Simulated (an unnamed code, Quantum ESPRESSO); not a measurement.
# MoP (P-6m2): electron–phonon coupling with Quantum ESPRESSO, part 3 of 4

Each step names its level of theory.

So far, highest frequency, solved or plainly interpolated (cm⁻¹): step 4 (phonons and couplings with ph.x: Fermi–Dirac smearing of …) 433. The relaxed cell has a = 3.241, c = 3.194 Å (conventional setting).

## Step 5: Second program, ground state

ph.x needs a tightly converged ground state on the same k mesh; the cell is that of the step before.

This step: DFT PBE, scalar-relativistic, plane waves, PseudoDojo norm-conserving pseudopotentials (Quantum ESPRESSO 7.5).

pw.in reads:

```
 &control
    calculation='scf',
    prefix='x',
    outdir='./tmp',
    pseudo_dir='./pseudo',
    tprnfor=.true.,
    tstress=.true.,
 /
 &system
    ibrav=4,
    celldm(1)=6.12495614,
    celldm(3)=0.98549784,
    nat=2,
    ntyp=2,
    ecutwfc=80.0,
    ecutrho=320.0,
    occupations='smearing',
    smearing='fd',
    degauss=0.00734986,
    nbnd=19,
 /
 &electrons
    conv_thr=1.0d-11,
    mixing_beta=0.5,
 /
ATOMIC_SPECIES
 Mo     95.9500  Mo.upf
 P      30.9738  P.upf
ATOMIC_POSITIONS crystal
 Mo     0.000000000   0.000000000   0.000000000
 P      0.333333333   0.666666667   0.500000000
K_POINTS automatic
 8 8 8 0 0 0
```

On the command line:

```sh
$ OMP_NUM_THREADS=1 mpirun -n 4 pw.x -nk 4 -in pw.in > pw.x.log
```

The log of the run:

```text
[banner, memory and clock lines left out]
Program PWSCF v.7.5

     G-vector sticks info

     bravais-lattice index     =            4
     lattice parameter (alat)  =       6.1250  a.u.
     unit-cell volume          =     196.1080 (a.u.)^3
     number of atoms/cell      =            2
     number of atomic types    =            2
     number of electrons       =        19.00
     number of Kohn-Sham states=           19
     kinetic-energy cutoff     =      80.0000  Ry
     charge density cutoff     =     320.0000  Ry
     scf convergence threshold =      1.0E-11
     mixing beta               =       0.5000
     number of iterations used =            8  plain     mixing
     Exchange-correlation= PBE
                           (   1   4   3   4   0   0   0)

     celldm(1)=   6.124956  celldm(2)=   0.000000  celldm(3)=   0.985498
     celldm(4)=   0.000000  celldm(5)=   0.000000  celldm(6)=   0.000000

     crystal axes: (cart. coord. in units of alat)
               a(1) = (   1.000000   0.000000   0.000000 )
               a(2) = (  -0.500000   0.866025   0.000000 )
               a(3) = (   0.000000   0.000000   0.985498 )

     reciprocal axes: (cart. coord. in units 2 pi/alat)
               b(1) = (  1.000000  0.577350 -0.000000 )
               b(2) = (  0.000000  1.154701  0.000000 )
               b(3) = (  0.000000 -0.000000  1.014716 )

     PseudoPot. # 1 for Mo read from file:
     ./pseudo/Mo.upf
     Pseudo is Norm-conserving + core correction, Zval = 14.0
     Using radial grid of 1640 points,  6 beta functions with:
                l(1) =   0
                l(2) =   0
                l(3) =   1
                l(4) =   1
                l(5) =   2
                l(6) =   2

     PseudoPot. # 2 for P  read from file:
     ./pseudo/P.upf
     Pseudo is Norm-conserving + core correction, Zval =  5.0
     Using radial grid of 1298 points,  6 beta functions with:
                l(1) =   0
                l(2) =   0
                l(3) =   1
                l(4) =   1
                l(5) =   2
                l(6) =   2

     atomic species   valence    mass     pseudopotential
     Mo               14.00    95.95000     Mo( 1.00)
     P                 5.00    30.97380     P ( 1.00)

     12 Sym. Ops. (no inversion) found

   Cartesian axes

     site n.     atom                  positions (alat units)
         1        Mo     tau(   1) = (   0.0000000   0.0000000   0.0000000  )
         2        P      tau(   2) = (  -0.0000000   0.5773503   0.4927489  )

     number of k points=    50  Fermi-Dirac smearing, width (Ry)=  0.0073
                       cart. coord. in units 2pi/alat
        k(    1) = (   0.0000000   0.0000000   0.0000000), wk =   0.0039062
        k(    2) = (   0.0000000   0.0000000   0.1268394), wk =   0.0078125
        k(    3) = (   0.0000000   0.0000000   0.2536789), wk =   0.0078125
        k(    4) = (   0.0000000   0.0000000   0.3805183), wk =   0.0078125
        k(    5) = (   0.0000000   0.0000000  -0.5073578), wk =   0.0039062
        k(    6) = (   0.0000000   0.1443376   0.0000000), wk =   0.0234375
        k(    7) = (   0.0000000   0.1443376   0.1268394), wk =   0.0468750
        k(    8) = (   0.0000000   0.1443376   0.2536789), wk =   0.0468750
        k(    9) = (   0.0000000   0.1443376   0.3805183), wk =   0.0468750
        k(   10) = (   0.0000000   0.1443376  -0.5073578), wk =   0.0234375
        k(   11) = (   0.0000000   0.2886751   0.0000000), wk =   0.0234375
        k(   12) = (   0.0000000   0.2886751   0.1268394), wk =   0.0468750
        k(   13) = (   0.0000000   0.2886751   0.2536789), wk =   0.0468750
        k(   14) = (   0.0000000   0.2886751   0.3805183), wk =   0.0468750
        k(   15) = (   0.0000000   0.2886751  -0.5073578), wk =   0.0234375
        k(   16) = (   0.0000000   0.4330127   0.0000000), wk =   0.0234375
[...]
k(   43) = (   0.2500000   0.4330127   0.2536789), wk =   0.0468750
        k(   44) = (   0.2500000   0.4330127   0.3805183), wk =   0.0468750
        k(   45) = (   0.2500000   0.4330127  -0.5073578), wk =   0.0234375
        k(   46) = (   0.2500000   0.5773503   0.0000000), wk =   0.0234375
        k(   47) = (   0.2500000   0.5773503   0.1268394), wk =   0.0468750
        k(   48) = (   0.2500000   0.5773503   0.2536789), wk =   0.0468750
        k(   49) = (   0.2500000   0.5773503   0.3805183), wk =   0.0468750
        k(   50) = (   0.2500000   0.5773503  -0.5073578), wk =   0.0234375

     Dense  grid:    18977 G-vectors     FFT dimensions: (  36,  36,  36)

     Initial potential from superposition of free atoms

     starting charge      18.9984, renormalised to      19.0000
     Starting wfcs are   14 randomized atomic wfcs +    5 random wfcs

     Self-consistent Calculation

     iteration #  1     ecut=    80.00 Ry     beta= 0.50
     Davidson diagonalization with overlap
     ethr =  1.00E-02,  avg # of iterations =  5.5

     total energy              =    -154.40013882 Ry
     estimated scf accuracy    <       0.28449350 Ry

     iteration #  2     ecut=    80.00 Ry     beta= 0.50
     Davidson diagonalization with overlap
     ethr =  1.50E-03,  avg # of iterations =  2.1

     total energy              =    -154.47294091 Ry
     estimated scf accuracy    <       0.17952584 Ry

     iteration #  3     ecut=    80.00 Ry     beta= 0.50
     Davidson diagonalization with overlap
     ethr =  9.45E-04,  avg # of iterations =  1.1

     total energy              =    -154.50751819 Ry
     estimated scf accuracy    <       0.00340493 Ry

     iteration #  4     ecut=    80.00 Ry     beta= 0.50
     Davidson diagonalization with overlap
     ethr =  1.79E-05,  avg # of iterations =  2.9

     total energy              =    -154.50795608 Ry
     estimated scf accuracy    <       0.00017074 Ry

     iteration #  5     ecut=    80.00 Ry     beta= 0.50
     Davidson diagonalization with overlap
     ethr =  8.99E-07,  avg # of iterations =  2.8

     total energy              =    -154.50799825 Ry
     estimated scf accuracy    <       0.00001055 Ry

     iteration #  6     ecut=    80.00 Ry     beta= 0.50
     Davidson diagonalization with overlap
     ethr =  5.55E-08,  avg # of iterations =  1.8

     total energy              =    -154.50800042 Ry
     estimated scf accuracy    <       0.00000087 Ry

     iteration #  7     ecut=    80.00 Ry     beta= 0.50
     Davidson diagonalization with overlap
     ethr =  4.59E-09,  avg # of iterations =  1.8

     total energy              =    -154.50800056 Ry
     estimated scf accuracy    <       0.00000002 Ry

     iteration #  8     ecut=    80.00 Ry     beta= 0.50
     Davidson diagonalization with overlap
     ethr =  8.31E-11,  avg # of iterations =  3.3

     total energy              =    -154.50800057 Ry
     estimated scf accuracy    <          4.3E-10 Ry

     iteration #  9     ecut=    80.00 Ry     beta= 0.50
     Davidson diagonalization with overlap
     ethr =  2.28E-12,  avg # of iterations =  2.3

     total energy              =    -154.50800057 Ry
     estimated scf accuracy    <          4.4E-11 Ry

     iteration # 10     ecut=    80.00 Ry     beta= 0.50
     Davidson diagonalization with overlap
     ethr =  2.32E-13,  avg # of iterations =  2.0

     total energy              =    -154.50800057 Ry
     estimated scf accuracy    <          2.9E-11 Ry

     iteration # 11     ecut=    80.00 Ry     beta= 0.50
     Davidson diagonalization with overlap
     ethr =  1.51E-13,  avg # of iterations =  1.0

     End of self-consistent calculation

          k = 0.0000 0.0000 0.0000 (  2411 PWs)   bands (ev):

   -44.0853 -18.2234 -18.0328 -18.0328   3.2972  13.0388  13.8506  13.8506
    16.4762  17.4129  17.4129  21.2158  21.2158  22.6273  26.0328  26.0328
    26.0474  30.7752  30.7752

          k = 0.0000 0.0000 0.1268 (  2381 PWs)   bands (ev):

   -44.0824 -18.2663 -18.0291 -18.0291   3.5459  12.7039  13.9668  13.9668
    16.4074  16.8427  16.8427  21.5892  21.5892  22.8446  25.9037  25.9037
    26.9881  31.5131  31.5131

          k = 0.0000 0.0000 0.2537 (  2363 PWs)   bands (ev):

   -44.0754 -18.3686 -18.0201 -18.0201   4.2354  11.5695  14.2544  14.2544
    15.9398  15.9398  16.8642  21.3531  21.3531  23.3974  26.8890  26.8890
    28.5811  32.0117  32.7456

          k = 0.0000 0.0000 0.3805 (  2339 PWs)   bands (ev):

   -44.0684 -18.4691 -18.0110 -18.0110   5.1619  10.1283  14.4511  14.4511
    15.4828  15.4828  17.8905  20.4799  20.4799  24.1891  27.2715  29.1119
    29.1119  30.9864  33.1373

          k = 0.0000 0.0000-0.5074 (  2358 PWs)   bands (ev):

   -44.0654 -18.5103 -18.0073 -18.0073   5.7137   9.3713  14.4254  14.4254
    15.4860  15.4860  18.5035  20.0459  20.0459  24.9990  25.7797  30.2708
    31.0684  31.0684  32.1917

          k = 0.0000 0.1443 0.0000 (  2383 PWs)   bands (ev):

   -44.0809 -18.2171 -18.0809 -18.0438   3.5752  12.7851  13.7241  14.0891
    15.3654  17.3042  18.7369  20.1848  20.7122  23.5219  25.5131  26.9280
    27.3786  29.8062  31.2073

          k = 0.0000 0.1443 0.1268 (  2373 PWs)   bands (ev):

   -44.0780 -18.2594 -18.0767 -18.0400   3.8083  12.6979  13.5402  14.1642
    15.2194  16.7424  18.2314  20.7681  21.2503  23.7779  25.4315  26.6451
    27.7146  30.6241  31.8205

          k = 0.0000 0.1443 0.2537 (  2371 PWs)   bands (ev):

   -44.0711 -18.3602 -18.0665 -18.0308   4.4479  11.6993  13.6471  14.2828
    15.2825  15.9671  17.7366  20.9234  21.5239  24.5000  25.7383  27.0982
    28.8255  31.4567  32.6640

          k = 0.0000 0.1443 0.3805 (  2362 PWs)   bands (ev):

[...]
28.9131  31.7080  32.5507

          k = 0.0000 0.1443-0.5074 (  2364 PWs)   bands (ev):

[...]
30.7555  30.9741  31.1733

          k = 0.0000 0.2887 0.0000 (  2371 PWs)   bands (ev):

[...]
28.7089  28.8784  32.3288

          k = 0.0000 0.2887 0.1268 (  2367 PWs)   bands (ev):

[...]
28.4460  30.1788  32.2976

          k = 0.0000 0.2887 0.2537 (  2374 PWs)   bands (ev):

[...]
28.5745  30.7259  32.1981

          k = 0.0000 0.2887 0.3805 (  2374 PWs)   bands (ev):

[...]
28.8052  30.5190  31.8792

          k = 0.0000 0.2887-0.5074 (  2368 PWs)   bands (ev):

[...]
29.2307  29.8563  31.5764

          k = 0.0000 0.4330 0.0000 (  2381 PWs)   bands (ev):

[...]
29.9821  30.6699  33.6247

          k = 0.0000 0.4330 0.1268 (  2379 PWs)   bands (ev):

[...]
k = 0.0000 0.4330 0.2537 (  2364 PWs)   bands (ev):

[...]
k = 0.0000 0.4330 0.3805 (  2364 PWs)   bands (ev):

[...]
k = 0.0000 0.4330-0.5074 (  2366 PWs)   bands (ev):

[...]
k = 0.0000-0.5774 0.0000 (  2360 PWs)   bands (ev):

[...]
k = 0.0000-0.5774 0.1268 (  2378 PWs)   bands (ev):

[...]
k = 0.0000-0.5774 0.2537 (  2370 PWs)   bands (ev):

[...]
k = 0.0000-0.5774 0.3805 (  2352 PWs)   bands (ev):

[...]
k = 0.0000-0.5774-0.5074 (  2376 PWs)   bands (ev):

[...]
k = 0.1250 0.2165-0.5074 (  2380 PWs)   bands (ev):

[...]
k = 0.1250 0.3608-0.5074 (  2362 PWs)   bands (ev):

[...]
k = 0.1250 0.5052-0.5074 (  2364 PWs)   bands (ev):

[...]
k = 0.2500 0.4330 0.0000 (  2359 PWs)   bands (ev):

[...]
k = 0.2500 0.4330 0.1268 (  2358 PWs)   bands (ev):

[...]
k = 0.2500 0.4330 0.2537 (  2370 PWs)   bands (ev):

[...]
28.8643  29.6205  35.0866

          k = 0.2500 0.4330 0.3805 (  2365 PWs)   bands (ev):

[...]
29.0593  31.5602  34.8526

          k = 0.2500 0.4330-0.5074 (  2362 PWs)   bands (ev):

[...]
29.1767  33.6031  34.2480

          k = 0.2500 0.5774 0.0000 (  2362 PWs)   bands (ev):

[...]
28.6710  31.2609  32.4366

          k = 0.2500 0.5774 0.1268 (  2371 PWs)   bands (ev):

   -44.0492 -18.2923 -18.2135 -18.2004   6.2281  10.7397  12.0500  13.0892
    15.4588  17.5583  18.0949  18.7205  22.8764  25.7976  26.8830  28.3798
    28.4279  30.1007  34.0741

          k = 0.2500 0.5774 0.2537 (  2369 PWs)   bands (ev):

   -44.0426 -18.3043 -18.2771 -18.1883   6.2747  10.9005  12.2263  12.3167
    15.4985  18.3529  18.9196  19.6407  21.9533  24.2208  26.0671  27.8568
    28.5979  29.7201  35.2006

          k = 0.2500 0.5774 0.3805 (  2359 PWs)   bands (ev):

   -44.0360 -18.3938 -18.2619 -18.1761   6.3069  10.6307  11.6554  13.2512
    15.7189  18.6416  19.8628  20.4279  21.7383  22.4477  24.2370  27.0852
    29.4093  30.7969  35.3792

          k = 0.2500 0.5774-0.5074 (  2348 PWs)   bands (ev):

   -44.0333 -18.4305 -18.2556 -18.1710   6.3156  10.5108  11.4177  13.8421
    15.8043  18.7384  20.3359  20.4890  21.5110  22.6785  22.8771  26.6453
    29.2796  32.3867  35.1443

     the Fermi energy is    17.1801 ev

!    total energy              =    -154.50800057 Ry
     estimated scf accuracy    <          2.3E-13 Ry
     smearing contrib. (-TS)   =      -0.00167849 Ry
     internal energy E=F+TS    =    -154.50632208 Ry

     The total energy is F=E-TS. E is the sum of the following terms:
     one-electron contribution =     -28.75832137 Ry
     hartree contribution      =      25.06664347 Ry
     xc contribution           =     -24.92500341 Ry
     ewald contribution        =    -125.88964077 Ry

     convergence has been achieved in  11 iterations

     Forces acting on atoms (cartesian axes, Ry/au):

     atom    1 type  1   force =     0.00000000    0.00000000    0.00000000
     atom    2 type  2   force =     0.00000000    0.00000000    0.00000000

     Total force =     0.000000     Total SCF correction =     0.000000

     Computing stress (Cartesian axis) and pressure

          total   stress  (Ry/bohr**3)                   (kbar)     P=        2.79
   0.00000328   0.00000000  -0.00000000            0.48        0.00       -0.00
  -0.00000000   0.00000328  -0.00000000           -0.00        0.48       -0.00
  -0.00000000  -0.00000000   0.00005026           -0.00       -0.00        7.39

     XML data file, charge density, pseudopotentials, collected wavefunctions
```

Numbers from this step:

| Property | Result |
| --- | --- |
| pressure | 0.2783 GPa |

With these potentials, mesh and smearing the cell is at 0.28 GPa.

(Part 3 of 4 ends here.)

[Logs are printed without paths, hosts, clocks, repeated set-up lines and the standing remarks that a program may print on its own settings, such as how far it seeks lower states.]

[Hosts, paths, dates, database ids (printed as entryN), source tags and the programs' standing remarks are cut or masked in the printed files.]
